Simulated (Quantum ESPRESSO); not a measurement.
# KFeF3: parallel and opposed starts, part 2 of 2

Does KFeF3 prefer parallel or opposed moments, or none?

Quantum ESPRESSO 7.5; LDA; plane waves with GBRV 1.5 LDA potentials, no spin-orbit coupling.

So far, absolute magnetization (μB): step 2 (start 1: ferro +) 4.02.

### 4. Start 3: antiferro q=(0,1/2,1/2) +−

This order needs a doubled cell of 10 atoms.

The input, pw.in:

```
&CONTROL
  calculation = 'scf'
  prefix = 'pwscf'
  outdir = './tmp'
  pseudo_dir = './pseudo'
  disk_io = 'nowf'
/
&SYSTEM
  ibrav = 0
  nat = 10
  ntyp = 4
  ecutwfc = 40
  ecutrho = 280
  nbnd = 60
  occupations = 'smearing'
  smearing = 'fd'
  degauss = 0.00367493
  nspin = 2
  starting_magnetization(1) = 0
  starting_magnetization(2) = 0.25
  starting_magnetization(3) = -0.25
  starting_magnetization(4) = 0
/
&ELECTRONS
  conv_thr = 2d-08
  electron_maxstep = 150
  mixing_beta = 0.3
/
ATOMIC_SPECIES
K      39.0983 k_lda_v1.4.uspp.F.UPF
Fe1    55.8450 fe_lda_v1.5.uspp.F.UPF
Fe2    55.8450 fe_lda_v1.5.uspp.F.UPF
F      18.9984 f_lda_v1.4.uspp.F.UPF
CELL_PARAMETERS angstrom
   4.1198000000    0.0000000000    0.0000000000
   0.0000000000    8.2396000000    0.0000000000
   0.0000000000    4.1198000000    4.1198000000
ATOMIC_POSITIONS crystal
K       0.5000000000    0.0000000000    0.5000000000
K       0.5000000000    0.5000000000    0.5000000000
Fe1     0.0000000000    0.0000000000    0.0000000000
Fe2     0.0000000000    0.5000000000    0.0000000000
F       0.5000000000    0.0000000000    0.0000000000
F       0.5000000000    0.5000000000    0.0000000000
F       0.0000000000    0.2500000000    0.0000000000
F       0.0000000000    0.7500000000    0.0000000000
F       0.0000000000    0.7500000000    0.5000000000
F       0.0000000000    0.2500000000    0.5000000000
K_POINTS automatic
6 3 6 0 0 0
```

Started as:

```sh
$ OMP_NUM_THREADS=1 mpirun -n 4 pw.x -nk 4 -in pw.in > pw.out
```

Log:

```text
     [... lines left out ...]
Program PWSCF v.7.5 starts
     [... lines left out ...]
     number of atoms/cell      =           10
     [... lines left out ...]
     number of electrons       =        92.00
     number of Kohn-Sham states=           60
     kinetic-energy cutoff     =      40.0000  Ry
     charge density cutoff     =     280.0000  Ry
     scf convergence threshold =      2.0E-08
     [... lines left out ...]
     16 Sym. Ops., with inversion, found
     [... lines left out ...]
     number of k points=    24  Fermi-Dirac smearing, width (Ry)=  0.0037
     [... lines left out ...]
     iteration # 13     ecut=    40.00 Ry     beta= 0.30
     [... lines left out ...]
     Magnetic moment per site  (integrated on atomic sphere of radius R)
     atom   1 (R=0.292)  charge=  7.6670  magn=  0.0000
     atom   2 (R=0.292)  charge=  7.6670  magn=  0.0000
     atom   3 (R=0.206)  charge= 13.3459  magn=  3.3270
     atom   4 (R=0.206)  charge= 13.3460  magn= -3.3269
     atom   5 (R=0.206)  charge=  6.5827  magn=  0.0935
     atom   6 (R=0.206)  charge=  6.5827  magn= -0.0935
     atom   7 (R=0.206)  charge=  6.5859  magn=  0.0000
     atom   8 (R=0.206)  charge=  6.5859  magn=  0.0000
     atom   9 (R=0.206)  charge=  6.5860  magn=  0.0000
     atom  10 (R=0.206)  charge=  6.5860  magn=  0.0000
     [... lines left out ...]
     the Fermi energy is     7.6989 ev
!    total energy              =    -906.58195479 Ry
     estimated scf accuracy    <          9.1E-09 Ry
     smearing contrib. (-TS)   =      -0.00841141 Ry
     [... lines left out ...]
     total magnetization       =     0.00 Bohr mag/cell
     absolute magnetization    =     7.57 Bohr mag/cell
     convergence has been achieved in  13 iterations
```

It took 71 s on 4 MPI ranks of Arm Neoverse V2, shared host; peak memory 0.83 GiB.

Spin moment in the atom's sphere by atom:

| atom | spin moment in the atom's sphere (μB) |
| --- | --- |
| K1 | 0.00 |
| K2 | 0.00 |
| Fe3 | 3.33 |
| Fe4 | -3.33 |
| F5 | 0.09 |
| F6 | -0.09 |
| F7 | 0.00 |
| F8 | 0.00 |
| F9 | 0.00 |
| F10 | 0.00 |

This step gave:

* smearing term TS: 0.1144 eV
* magnetization: 0 μB
* absolute magnetization: 7.567 μB
* final state: antiferromagnetic

### 5. Start 4: no spin polarisation

The input, pw.in:

```
&CONTROL
  calculation = 'scf'
  prefix = 'pwscf'
  outdir = './tmp'
  pseudo_dir = './pseudo'
  disk_io = 'nowf'
/
&SYSTEM
  ibrav = 0
  nat = 5
  ntyp = 3
  ecutwfc = 40
  ecutrho = 280
  nbnd = 32
  occupations = 'smearing'
  smearing = 'fd'
  degauss = 0.00367493
/
&ELECTRONS
  conv_thr = 1d-08
  electron_maxstep = 150
  mixing_beta = 0.3
/
ATOMIC_SPECIES
K      39.0983 k_lda_v1.4.uspp.F.UPF
Fe     55.8450 fe_lda_v1.5.uspp.F.UPF
F      18.9984 f_lda_v1.4.uspp.F.UPF
CELL_PARAMETERS angstrom
   4.1198000000    0.0000000000    0.0000000000
   0.0000000000    4.1198000000    0.0000000000
   0.0000000000    0.0000000000    4.1198000000
ATOMIC_POSITIONS crystal
K       0.5000000000    0.5000000000    0.5000000000
Fe      0.0000000000    0.0000000000    0.0000000000
F       0.5000000000    0.0000000000    0.0000000000
F       0.0000000000    0.5000000000    0.0000000000
F       0.0000000000    0.0000000000    0.5000000000
K_POINTS automatic
6 6 6 0 0 0
```

Log:

```text
     [... lines left out ...]
Program PWSCF v.7.5 starts
     [... lines left out ...]
     number of atoms/cell      =            5
     [... lines left out ...]
     number of electrons       =        46.00
     number of Kohn-Sham states=           32
     kinetic-energy cutoff     =      40.0000  Ry
     charge density cutoff     =     280.0000  Ry
     scf convergence threshold =      1.0E-08
     [... lines left out ...]
     48 Sym. Ops., with inversion, found
     [... lines left out ...]
     number of k points=    20  Fermi-Dirac smearing, width (Ry)=  0.0037
     [... lines left out ...]
     iteration # 10     ecut=    40.00 Ry     beta= 0.30
     [... lines left out ...]
     the Fermi energy is     6.6116 ev
!    total energy              =    -453.17295109 Ry
     estimated scf accuracy    <          5.7E-09 Ry
     smearing contrib. (-TS)   =      -0.00554843 Ry
     [... lines left out ...]
     convergence has been achieved in  10 iterations
```

Elapsed: 5.4 s, on 4 MPI ranks; peak memory 0.37 GiB; 21 s of CPU time.

This step gave:

```yaml
smearing_term_ts: 0.07549 eV
final_state: non-magnetic (no spin polarisation)
```

### 6. The states side by side

An order is kept where moments of 0.15 μB or more survive with the typed signs; meshes match where a doubled cell samples the same k points as the first cell.

Orders:

| start | final state | typed order kept | energy over the lowest (meV a seeded atom) | largest site moment (μB) | net moment (μB a cell of the first run) | mesh matched | CPU time (s) |
| --- | --- | --- | --- | --- | --- | --- | --- |
| ferro + | ferromagnetic | yes | 0.1101 | 3.398 | 4 | yes | 38.49 |
| antiferro q=(1/2,1/2,1/2) +- | antiferromagnetic | yes | 25.02 | 3.294 | 0 | yes | 161.7 |
| antiferro q=(0,1/2,1/2) +- | antiferromagnetic | yes | 0 | 3.327 | 0 | yes | 285.2 |
| no spin polarisation | non-magnetic | - | 1606 | 0 | 0 | yes | 21.32 |

### 7. Energy mapping

E = −Σ J e·e over ordered pairs of unit vectors, so each pair counts twice. As many shells are taken as there are differences of energy, so the couplings are solved for and no residual tests the model; further shells are folded in, and shells whose pairs keep their relative signs in all orders cancel and are not probed. Couplings from the energies:

| pair | distance (Å) | neighbours an atom | J (meV) |
| --- | --- | --- | --- |
| Fe-Fe | 4.12 | 6 | 2.076 |
| Fe-Fe | 5.826 | 12 | -1.045 |

### 8. What came out

| Property | Result |
| --- | --- |
| lowest state found | antiferromagnetic (from antiferro q=(0,1/2,1/2) +-) |
| largest site moment | 3.33 μB |
| next state with moments | ferromagnetic, 0.110 meV a seeded atom higher |
| state without moments | 1606 meV a seeded atom higher |
| J of the weightiest shell (Fe-Fe, 5.83 Å; E = −Σ J e·e, ordered pairs) | -1.04 meV |

In words: The two lowest states lie so close that the mesh, the smearing, the functional or spin–orbit coupling could swap them. Forming the moments gains more than four times the spread of the orders, as local moments do. The smearing terms TS of the orders run from 33 to 94 meV a seeded atom, so the differences would change at a smaller width: an order with a larger TS is lowered more by the smearing. The largest moment changes by 3.1 % between the kept orders, as for well localised moments. Only these 4 starts were compared; other wavevectors, canted and longer-period orders were not. No Hubbard term acts here. In such compounds local and semilocal functionals without one often delocalise the d electrons, and can shrink or lose moments and miss the size, sign and order of the couplings. The smearing term is large for its width, so states at the Fermi level are partly filled: at this level the cell is a metal or has a gap of a few widths at most.

[Logs and program files are shortened in this print: banners, set-up blocks, solver, clock and traceback lines can be left out without a mark of their own.]

[Logs are printed without paths, hosts, clocks, repeated set-up lines and the standing remarks that a program may print on its own settings, such as how far it seeks lower states.]

[Hosts, paths, dates, database ids (printed as entryN), source tags and the programs' standing remarks are cut or masked in the printed files.]

[Where a cell is said to come from a database of computed structures, the database is the Materials Project.]
